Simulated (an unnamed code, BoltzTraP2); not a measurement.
# AgCl (Chlorargyrite): band edges, effective masses and transport

Aim: where do the bands of AgCl (Chlorargyrite) have their extrema, how heavy are electrons and holes, and what Seebeck coefficient follows?

Main program and level: unnamed code; DFT LDA, scalar-relativistic, plane waves, PAW.

The database entry behind the starting cell differs from later determinations by our own check (an axis about 1.4 % short against later determinations), so it need not match the best structure at ambient conditions.

## (1) Starting point

Symmetry: Fm-3m, No. 225, cubic system. The conventional cell has a = 5.470 Å, b = 5.470 Å, c = 5.470 Å, α = 90.00°, β = 90.00°, γ = 90.00°. Nearest to Ag lie 6 Cl at 2.73 Å. Nearest to Cl lie 6 Ag at 2.73 Å. Farther neighbours and most contacts between anions are not listed.

## (2) A first look on a coarse mesh

A coarse mesh with broad smearing shows cheaply whether there is a gap and how far the cell is from rest. The later settings follow from it.

Contents of input.yaml:

```yaml
crystal:
  lattice:
    - [0.0, 2.735, 2.735]
    - [2.735, 0.0, 2.735]
    - [2.735, 2.735, 0.0]
  atoms:
    - { symbol: Ag, position: [0.0, 0.0, 0.0] }
    - { symbol: Cl, position: [0.5, 0.5, 0.5] }
kpoints:
  mp_grid: { grid: [6, 6, 6] }
hamiltonian:
  xc: lda
scf:
  occupations: { method: gaussian, width: 0.05 }
output:
  forces: true
  stress: true
  eigenvalues: true
```

On the command line:

```console
$ dft run input.yaml --threads 4 --pin off --max-ram 9216MiB --backend cpu --events-out ev --progress --plain --runs-dir out
```

Numbers of over 12 decimals in the logs are rounded to 6 here.

The log of the run:

```text
Engine: dft, aarch64-unknown-linux-gnu
Pseudopotentials: kind: paw
Pseudopotential: Ag, paw, valence charge 19, recommended cutoff 420 eV (normal), Ag.paw
Pseudopotential: Cl, paw, valence charge 7, recommended cutoff 420 eV (normal), Cl.paw
Functional definition: SPW92
  exchange = slater_x
  correlation = pw_c
Crystal: 2 atoms, lattice volume = 40.917 Å³
Basis set: ecut = 420 eV, 821 PW (Γ)
Bands: 17, of which v1, the nominal top of the filled ones, is band 13 counted from 1 (12 counted from 0)
Symmetry: 48 space group operations
Space group: Fm-3m (ITA 225), of the structure as read, at distance tolerance 3.4e-5 Å
k-points: 16 of 216
Non-local potential: Ag, projectors of the file, l = 0: 3, l = 1: 2, l = 2: 2, l = 3: 1
Non-local potential: Cl, projectors of the file, l = 0: 2, l = 1: 2, l = 2: 2
PAW form: soft (Blöchl's): semilocal exchange-correlation on the pseudo side does not see the compensation charge
PAW frozen core: Ag, regenerated for the run's functional, and the local potential with it (the file was generated under x = pbe(κ = 0.804, μ = 0.219515), c = pbe(β = 0.066725))
PAW frozen core: Cl, regenerated for the run's functional, and the local potential with it (the file was generated under x = pbe(κ = 0.804, μ = 0.219515), c = pbe(β = 0.066725))
PAW one-centre angular grid: Ag, 590 points (default); XC on 64 Gauss nodes
PAW one-centre angular grid: Cl, 110 points (default); XC on 64 Gauss nodes
Initial density: superposition of atomic densities (neutral atoms: chi_scale 0, normalization atom), corrected by the library's trained network
Initial wavefunctions: pseudopotential atomic-orbital guess
Functional: x = slater, c = lda
SCF iter   1: F=—  HF=-8502.911675 eV  |F-HF|=—  |Δ(HF+E_count)|=         —  Δρ=1.18e-2  dr2=5.14e-2  ethr=1.77e-3  ⟨swp⟩=5.8  Hψ=1279  notcnv=0
preconditioner: auto → none  [insulator: Δε(μ)=0.466 eV  Ē_g=10.838 eV  σ=0.050 eV  W_gap=1.00  n_scr=14 (ndim 8)  ℏωp=24.6 eV  f_vac=0.026  D(μ)=0.00/eV (n_scr^D=0)  ε∞_Penn≈6.2]
SCF iter   2: F=—  HF=-8502.896742 eV  |F-HF|=—  |Δ(HF+E_count)|=   1.49e-2  Δρ=4.76e-3  dr2=4.65e-3  ethr=1.98e-4  ⟨swp⟩=2.2  Hψ=592  notcnv=0
SCF iter   3: F=—  HF=-8502.895308 eV  |F-HF|=—  |Δ(HF+E_count)|=   1.43e-3  Δρ=2.00e-3  dr2=8.27e-4  ethr=1.79e-5  ⟨swp⟩=2.2  Hψ=469  notcnv=0
SCF iter   4: F=—  HF=-8502.895088 eV  |F-HF|=—  |Δ(HF+E_count)|=   2.20e-4  Δρ=7.55e-4  dr2=1.55e-4  ethr=3.18e-6  ⟨swp⟩=2.0  Hψ=367  notcnv=0
SCF iter   5: F=—  HF=-8502.895036 eV  |F-HF|=—  |Δ(HF+E_count)|=   5.14e-5  Δρ=9.27e-5  dr2=2.09e-6  ethr=5.97e-7  ⟨swp⟩=2.1  Hψ=383  notcnv=0
SCF iter   6: F=—  HF=-8502.895048 eV  |F-HF|=—  |Δ(HF+E_count)|=   1.12e-5  Δρ=8.53e-6  dr2=1.92e-8  ethr=3.85e-10  ⟨swp⟩=3.4  Hψ=1185  notcnv=0
SCF iter   7: F=-8502.895048 eV  HF=-8502.895048 eV  |F-HF|=2.36e-11  |Δ(HF+E_count)|=   4.05e-9  Δρ=4.75e-7  dr2=5.65e-11  ethr=7.39e-11  ⟨swp⟩=2.0  Hψ=880  notcnv=0
SCF 1 converged in 7 iterations: F = -8502.895048 eV  dr2 = 5.65e-11
  greatest PAW one-centre occupation: 1.002 electrons in one spin orbital (limit 2), on the Ag atom at site 0 (counted from 0), in its partial waves of l = 0
SCF converged after 7 iterations
Free energy (F): -8502.895048 eV
Harris-Foulkes:  -8502.895048 eV  (|F-HF|=2.36e-11)
Internal energy: -8502.895048 eV  (E = F + TS)
E sigma→0 (E₀):  -8502.895048 eV
Fermi energy:    8.825517 eV
--- Per-component energies (eV) ---
  E_band       = -352.431065
  E_kinetic    = 688.822299
  E_local      = -3150.351810  (includes V_loc(G=0)·N_el)
  E_nonlocal   = 120.717661
  E_hartree    = 1378.964810
  E_xc         = -287.355724
  E_vxc        = -353.135948  (∫ρ·V_xc dr)
  E_paw        = -4398.815511  (= ΣΔE_a)
  E_vpaw       = -416.413295  (= ΣTr[D̂ρ^β])
  E_aug_tail   = 0.000371  (compensation charges beyond the density's cutoff)
  E_ewald      = -2855.792444
  E_core_change = 0.915299  (= ΣΔE_core)
  E_smearing   = -0.000000  (= −TS)
  E_closure    = -0.000000  (closes the sum)
  Σ components = -8502.895048   (vs F -8502.895048, Δ=0.00e0)
--- Forces (eV/Å), atoms counted from 1 ---
  atom   1  Ag    -0.00000000     0.00000000     0.00000000
  atom   2  Cl     0.00000000    -0.00000000     0.00000000
  max |Σ_I F_I| component: 4.86e-30 eV/Å
--- Stress (GPa, compression-positive) ---
       -3.758367       0.000000      -0.000000
        0.000000      -3.758367       0.000000
        0.000000      -0.000000      -3.758367
  P = ⅓ Tr σ = -3.7584 GPa (-37.584 kbar)
--- Band table (eV; the first three rows and the last of 16) ---
  k-point 0: bands = [... 9 lower, 5.8619, 6.0388, 6.0388, 6.0388, 9.1273, 19.0599, 19.0599, 19.0599]
  k-point 1: bands = [... 9 lower, 5.9245, 6.1977, 7.0980, 7.0980, 10.3490, 17.1051, 18.3581, 18.3581]
  k-point 2: bands = [... 9 lower, 6.1327, 6.4342, 8.0903, 8.0903, 11.9705, 15.3474, 16.5718, 16.5718]
  k-point 15: bands = [... 9 lower, 6.3744, 6.3779, 6.4028, 7.0401, 11.8373, 16.0541, 16.5017, 17.2476]
```

The job ended after 0.5 s (4 threads of Arm Neoverse V1, shared host; peak memory 0.28 GiB; 1.2 s of CPU time).

Reading the cycles: dr2 is the Hartree energy of the density residual (eV), the measure of convergence; HF is the Harris–Foulkes estimate of the energy, which meets the free energy F at convergence.

This step gave:

- free energy: -8502.8950 eV
- pressure: -3.758 GPa
- energy per atom: -4251.4475 eV
- volume per atom: 20.46 Å³
- VBM k: 0, 0, -0.5
- CBM k: 0, 0, 0
- gap on the ground-state mesh: 0.6120 eV
- direct gap on the ground-state mesh: 3.088 eV

The cell starts stretched (-3.8 GPa), and the mesh shows a gap of 0.61 eV.

## (3) The cell as tabulated

The cell keeps its given size, so that the results do not carry the functional's error in volume. Symmetry or small forces leave the ions in place.

input.yaml, the sections that differ from step 2:

```yaml
kpoints:
  mp_grid: { grid: [8, 8, 8] }
scf:
  occupations: { method: gaussian, width: 0.02 }
output:
  forces: true
  stress: true
  eigenvalues: true
  populations: true
  write_density: true
  write_potential: true
  elf: true
  volumetric_format: npy
# crystal, hamiltonian: as in step 2
```

The log of the run:

```text
[...]
Crystal: 2 atoms, lattice volume = 40.917 Å³
Basis set: ecut = 420 eV, 821 PW (Γ)
Bands: 17, of which v1, the nominal top of the filled ones, is band 13 counted from 1 (12 counted from 0)
Symmetry: 48 space group operations
[...]
k-points: 29 of 512
[...]
SCF iter   1: F=—  HF=-8502.912590 eV  |F-HF|=—  |Δ(HF+E_count)|=         —  Δρ=1.18e-2  dr2=5.18e-2  ethr=1.77e-3  ⟨swp⟩=5.4  Hψ=2396  notcnv=0
[...]
SCF iter   7: F=-8502.895860 eV  HF=-8502.895860 eV  |F-HF|=2.00e-11  |Δ(HF+E_count)|=   4.54e-9  Δρ=4.98e-7  dr2=5.87e-11  ethr=8.00e-11  ⟨swp⟩=5.5  Hψ=2676  notcnv=0
SCF 1 converged in 7 iterations: F = -8502.895860 eV  dr2 = 5.87e-11
[...]
SCF converged after 7 iterations
Free energy (F): -8502.895860 eV
[...]
Internal energy: -8502.895860 eV  (E = F + TS)
E sigma→0 (E₀):  -8502.895860 eV
Fermi energy:    8.821496 eV
[...]
--- Stress (GPa, compression-positive) ---
       -3.771515      -0.000000       0.000000
       -0.000000      -3.771515       0.000000
        0.000000      -0.000000      -3.771515
  P = ⅓ Tr σ = -3.7715 GPa (-37.715 kbar)
--- Band table (eV; the first three rows and the last of 29) ---
  k-point 0: bands = [... 9 lower, 5.8616, 6.0379, 6.0379, 6.0379, 9.1271, 19.0595, 19.0595, 19.0595]
  k-point 1: bands = [... 9 lower, 5.8828, 6.1520, 6.8128, 6.8128, 9.9001, 17.6926, 18.7423, 18.7423]
  k-point 2: bands = [... 9 lower, 6.0266, 6.3079, 7.6352, 7.6352, 11.2594, 16.0573, 17.4094, 17.4094]
  k-point 28: bands = [... 9 lower, 6.3373, 6.3778, 6.3822, 7.1641, 12.5408, 16.1674, 16.1674, 16.2549]
--- Löwdin populations: 2 sites ---
  site symbol       q [e]
     0     Ag     18.4512
     1     Cl      7.4504
  spilling = 0.003783 (of n_electrons = 26.000000)
```

Wall time 0.96 s (4 threads); peak memory 0.3 GiB.

Numbers from this step:

```yaml
free_energy: -8502.8959 eV
pressure: -3.772 GPa
energy_per_atom: -4251.4479 eV
gap_on_the_ground_state_mesh: 0.6125 eV
direct_gap_on_the_ground_state_mesh: 3.087 eV
```

Electrostatic potential energy in the ac plane of the conventional cell at fractional y = 0.000, with atoms of Ag and Cl within 0.2 Å of it. With pseudopotentials it is smooth inside the atoms' cores, unlike the true potential.

Ten even steps from '0' (-44 eV) to '9' (13 eV), each cell a mean:
```
236996100489742
458998534799864
789999988999987
999999999999999
899999878999998
368998544699974
027996322489840
016985312479830
138997433589951
689998756899986
999999989999999
999999999999999
678999867899986
347998312699853
136996100389742
```
Columns run along a (5.5 Å; values clipped at the 3rd and 97th percentile), rows up along c (5.5 Å), edges of the conventional cell, whose origin can differ from the input's. Atoms in or near the plane, at fractional coordinates: Ag at (0.00, 0.00), Ag at (0.50, 0.50), Cl at (0.50, 0.00), Cl at (0.00, 0.50).

Valence density in the ac plane of the conventional cell at fractional y = 0.000, with atoms of Ag and Cl within 0.2 Å of it. It is the smooth field of the valence electrons, not physical close to the nuclei.

Ten steps, logarithmic in the rise over the least value, from '0' (0 e/Å³) to '9' (19 e/Å³), each cell a mean:
```
984113434421369
752112444310146
321001222100013
110000111000001
221001232100012
442113576410134
443114898621244
243125899731243
443114788521244
331002454310123
210000121100011
110000111100011
531001333210124
873113444421258
985123424421379
```
Columns run along a (5.5 Å), rows up along c (5.5 Å), edges of the conventional cell, whose origin can differ from the input's. Atoms in or near the plane, at fractional coordinates: Ag at (0.00, 0.00), Ag at (0.50, 0.50), Cl at (0.50, 0.00), Cl at (0.00, 0.50).

ELF in the ac plane of the conventional cell at fractional y = 0.000, with atoms of Ag and Cl within 0.2 Å of it. It is the smooth field of the valence electrons, not physical close to the nuclei.

Ten even steps from '0' (0.05) to '9' (0.84), each cell a mean:
```
863149968971257
542038999961135
210015787620012
110001122100011
774100122100267
998302455311699
699413687522798
489414798522896
899313576411799
997201343201589
542000111000134
110002344310001
431027999840023
753149989971146
974159846971258
```
Columns run along a (5.5 Å), rows up along c (5.5 Å), edges of the conventional cell, whose origin can differ from the input's. Atoms in or near the plane, at fractional coordinates: Ag at (0.00, 0.00), Ag at (0.50, 0.50), Cl at (0.50, 0.00), Cl at (0.00, 0.50).

## (4) Bands over the whole zone

A mesh of 20×20×20 points at fixed density shows where the extrema lie and feeds the interpolation.

input.yaml, the sections that differ from step 3:

```yaml
kpoints:
  mp_grid: { grid: [8, 8, 8] }
  band_path:
    path:
      - [[0.0, 0.0, 0.0], [0.5, 0.0, 0.5], [0.625, 0.25, 0.625]]
      - [[0.375, 0.375, 0.75], [0.0, 0.0, 0.0], [0.5, 0.5, 0.5], [0.5, 0.25, 0.75], [0.5, 0.0, 0.5]]
    npoints: 8
scf:
  occupations: { method: gaussian, width: 0.01 }
  n_extra_bands: 8
output:
  eigenvalues: true
  boltztrap: { nscf_kmesh: [20, 20, 20] }
checkpoint:
  read: start.run
  write: ck
  compress: false
  write_wavefunctions: false
  write_every: 100000
# crystal, hamiltonian: as in step 3
```

The log of the run:

```text
[...]
Crystal: 2 atoms, lattice volume = 40.917 Å³
Basis set: ecut = 420 eV, 821 PW (Γ)
Bands: 21, of which v1, the nominal top of the filled ones, is band 13 counted from 1 (12 counted from 0)
Symmetry: 48 space group operations
[...]
k-points: 29 of 512
[...]
Stability of the state it starts from, as read at its close in the unpolarized treatment: not read negative (Ritz values of 1 − χ₀K, real part plus size of imaginary part, from 1.0 to 1.4, by its mixing steps under the symmetry group of the SCF that read it)
[...]
iter 1 solved again at ethr=1.24e-7 eV; its pass at ethr=3.10e-3 eV (dr2=3.23e-5 eV) is discarded
SCF iter   1: F=—  HF=-8502.895860 eV  |F-HF|=—  |Δ(HF+E_count)|=         —  Δρ=6.01e-7  dr2=7.33e-11  ethr=1.24e-7  ⟨swp⟩=3.0  Hψ=4759  notcnv=0
eigensolver tolerance schedule: the retry pair's looser diagonalisation over-reported the residual by 440853.51 of it (diagonalisation noise at an unbounded share of the residual, at the tolerance the schedule requests for it); recorded, not acted on — ethr = c·dr2/N_el stays at c = 1.0e-1
[...]
SCF iter   2: F=-8502.895860 eV  HF=-8502.895860 eV  |F-HF|=5.46e-12  |Δ(HF+E_count)|=  5.38e-10  Δρ=2.28e-7  dr2=1.18e-11  ethr=1.00e-12  ⟨swp⟩=5.1  Hψ=2034  notcnv=0
SCF 1 converged in 2 iterations: F = -8502.895860 eV  dr2 = 1.18e-11
[...]
NSCF: frozen V_eff on 50 k-points
[...]
SCF converged after 2 iterations
Free energy (F): -8502.895860 eV
[...]
Internal energy: -8502.895860 eV  (E = F + TS)
E sigma→0 (E₀):  -8502.895860 eV
Fermi energy:    8.820986 eV
[...]
--- Band table (eV; the first three rows and the last of 29) ---
  k-point 0: bands = [... 9 lower, 5.8616, 6.0379, 6.0379, 6.0379, 9.1271, 19.0595, 19.0595, 19.0595, ... 4 higher]
  k-point 1: bands = [... 9 lower, 5.8828, 6.1520, 6.8128, 6.8128, 9.9001, 17.6926, 18.7423, 18.7423, ... 4 higher]
  k-point 2: bands = [... 9 lower, 6.0266, 6.3079, 7.6352, 7.6352, 11.2594, 16.0573, 17.4094, 17.4094, ... 4 higher]
  k-point 28: bands = [... 9 lower, 6.3373, 6.3778, 6.3822, 7.1641, 12.5408, 16.1674, 16.1674, 16.2549, ... 4 higher]
```

It took 2.7 s on 4 threads; peak memory 0.34 GiB; 9.2 s of CPU time.

Electronic bands along the path, in eV, zero at the Fermi level of the run; v1 is the highest filled band, c1 the lowest empty one:

```tsv
point	v4	v3	v2	v1	c1	c2
Γ	-2.96	-2.78	-2.78	-2.78	0.31	10.24
halfway	-2.85	-2.22	-2.22	-1.81	3.00	6.80
X	-2.75	-2.44	-2.44	-2.33	1.71	7.42
halfway	-2.46	-2.41	-2.26	-2.23	2.09	7.28
U	-2.51	-2.32	-2.12	-1.47	3.02	6.71
jump to K	-2.51	-2.32	-2.12	-1.47	3.02	6.71
halfway	-2.67	-2.21	-2.16	-0.57	3.32	6.75
Γ	-2.96	-2.78	-2.78	-2.78	0.31	10.24
halfway	-2.79	-2.51	-1.19	-1.19	2.44	7.24
L	-2.58	-2.24	-0.31	-0.31	3.53	6.24
halfway	-2.58	-2.31	-1.40	-0.86	4.49	5.06
W	-2.48	-2.44	-2.44	-1.66	3.72	7.35
halfway	-2.46	-2.44	-2.42	-1.94	2.49	7.26
X	-2.75	-2.44	-2.44	-2.33	1.71	7.42
```

The electronic bands as a text plot (rows in eV, shown from -6.0 to 4.9 only):

```
    4.7 |                   ++                       ++
    4.2 |                     ++                       +
    3.8 |                  +                      +++   ++++
    3.3 |                       +              +++          +
    2.9 |     ++++       ++                  ++
    2.4 |    +    +     +        ++         +                +
    2.0 |          ++ ++                   +                  +++
    1.5 |  ++        +             ++
    1.1 |                                ++
    0.6 | +                          +  +
    0.1 |+                            ++
   -0.3 |                   ****                *****
   -0.8 |                  *    *            ***    ***
   -1.2 |                        **         *        ****
   -1.7 |    *****       **        **      *           * ****
   -2.1 | *************************  *   **    ***********   ****
   -2.6 |****     ***********************************************
   -3.0 |*********    *****      ***********                 ***
   -3.5 | *************            ***  ***                     *
   -3.9 |             ***       *****    ***                 ***
   -4.4 |  **           ***********        ****        *** ***
   -4.9 |    *     ************* **         *  ******************
   -5.3 |     *****        ******            **        **
   -5.8 |                                      ********
         Γ           X  U|K            Γ         L        W     X
```

The path shows an indirect gap of 0.61 eV (valence top at L, conduction bottom at Γ). The least direct gap is 2.88 eV.

## (5) Effective masses

Central differences along 13 directions give the curvature at each extremum. Two step lengths are used, which the caption names.

input.yaml, the sections that differ from step 4:

```yaml
kpoints:
  mp_grid: { grid: [8, 8, 8] }
output:
  eigenvalues: true
  eigenstates:
    kpoints:
      - [0.0, 0.0, 0.0]
      - [0.0, 0.00348231, 0.00348231]
      - [0.00348231, 0.0, 0.00348231]
      - [0.00348231, 0.00348231, 0.0]
      - [0.002462365, 0.002462365, 0.00492473]
      - [-0.002462365, 0.002462365, 0.0]
      - [0.002462365, 0.00492473, 0.002462365]
      - [-0.002462365, 0.0, 0.002462365]
      [... 98 more points cut here ...]
# crystal, hamiltonian, scf, checkpoint: as in step 4
```

The log of the run:

```text
[...]
Crystal: 2 atoms, lattice volume = 40.917 Å³
Basis set: ecut = 420 eV, 821 PW (Γ)
Bands: 21, of which v1, the nominal top of the filled ones, is band 13 counted from 1 (12 counted from 0)
Symmetry: 48 space group operations
[...]
k-points: 29 of 512
[...]
SCF iter   2: F=-8502.895860 eV  HF=-8502.895860 eV  |F-HF|=5.46e-12  |Δ(HF+E_count)|=  5.38e-10  Δρ=2.28e-7  dr2=1.18e-11  ethr=1.00e-12  ⟨swp⟩=5.1  Hψ=2034  notcnv=0
SCF 1 converged in 2 iterations: F = -8502.895860 eV  dr2 = 1.18e-11
[...]
SCF converged after 2 iterations
Free energy (F): -8502.895860 eV
[...]
Internal energy: -8502.895860 eV  (E = F + TS)
E sigma→0 (E₀):  -8502.895860 eV
Fermi energy:    8.820986 eV
[...]
--- Band table (eV; the first three rows and the last of 29) ---
  k-point 0: bands = [... 9 lower, 5.8616, 6.0379, 6.0379, 6.0379, 9.1271, 19.0595, 19.0595, 19.0595, ... 4 higher]
  k-point 1: bands = [... 9 lower, 5.8828, 6.1520, 6.8128, 6.8128, 9.9001, 17.6926, 18.7423, 18.7423, ... 4 higher]
  k-point 2: bands = [... 9 lower, 6.0266, 6.3079, 7.6352, 7.6352, 11.2594, 16.0573, 17.4094, 17.4094, ... 4 higher]
  k-point 28: bands = [... 9 lower, 6.3373, 6.3778, 6.3822, 7.1641, 12.5408, 16.1674, 16.1674, 16.2549, ... 4 higher]
```

Wall time 1.5 s (4 threads); peak memory 0.29 GiB; 4.6 s of CPU time.

Numbers from this step:

| Property | Result |
| --- | --- |
| gap | 0.6125 eV |
| least direct gap at the extrema | 3.089 eV |

Principal masses from central differences at 0.008 and 0.03 1/Å; none where several bands meet, where no mass tensor could be fitted or where the gap at the point is too small for a parabola. Band extrema:

```tsv
band	point	k1	k2	k3	valleys in the zone	degeneracy	E - E_VBM (eV)	direct gap there (eV)	m1 (m_e)	m2 (m_e)	m3 (m_e)	DOS mass of one valley (m_e)	conductivity mass (m_e)	non-parabolicity (1/eV)
conduction	Γ	0	0	0	1	1	0.6125	3.089	0.246	0.246	0.246	0.246	0.246	-
valence	L	0	0	-0.5	4	2	0	3.84	-	-	-	-	-	-
```

Cartesian directions of the cell. Directional masses, by row:

```tsv
band	point	branch from the edge	offset from the edge (eV)	m along 100 (m_e)	m along 010 (m_e)	m along 001 (m_e)	m along 110 (m_e)	m along 101 (m_e)	m along 011 (m_e)	m along 111 (m_e)
conduction	Γ	1	0	0.246	0.246	0.246	0.246	0.246	0.246	0.246
valence	L	1	0	5.78	5.78	5.78	1.19	1.08	1.08	0.676
valence	L	2	0	0.332	0.332	0.332	0.541	0.363	0.363	0.492
```

Band alignment, in eV, zero at the valence-band maximum:

```tsv
	energy (eV)
conduction Γ	0.61
valence L	0.00
valence L	0.00
```

The refined gap is 0.613 eV, within a few meV of the value on the ground-state mesh.

(Part 1 of 2 ends here.)

[Launcher and loader lines and one remark on files are left out of these logs.]

[Logs are printed without paths, hosts, clocks, repeated set-up lines and the standing remarks that a program may print on its own settings, such as how far it seeks lower states.]

[Hosts, paths, dates, database ids (printed as entryN), source tags and the programs' standing remarks are cut or masked in the printed files.]
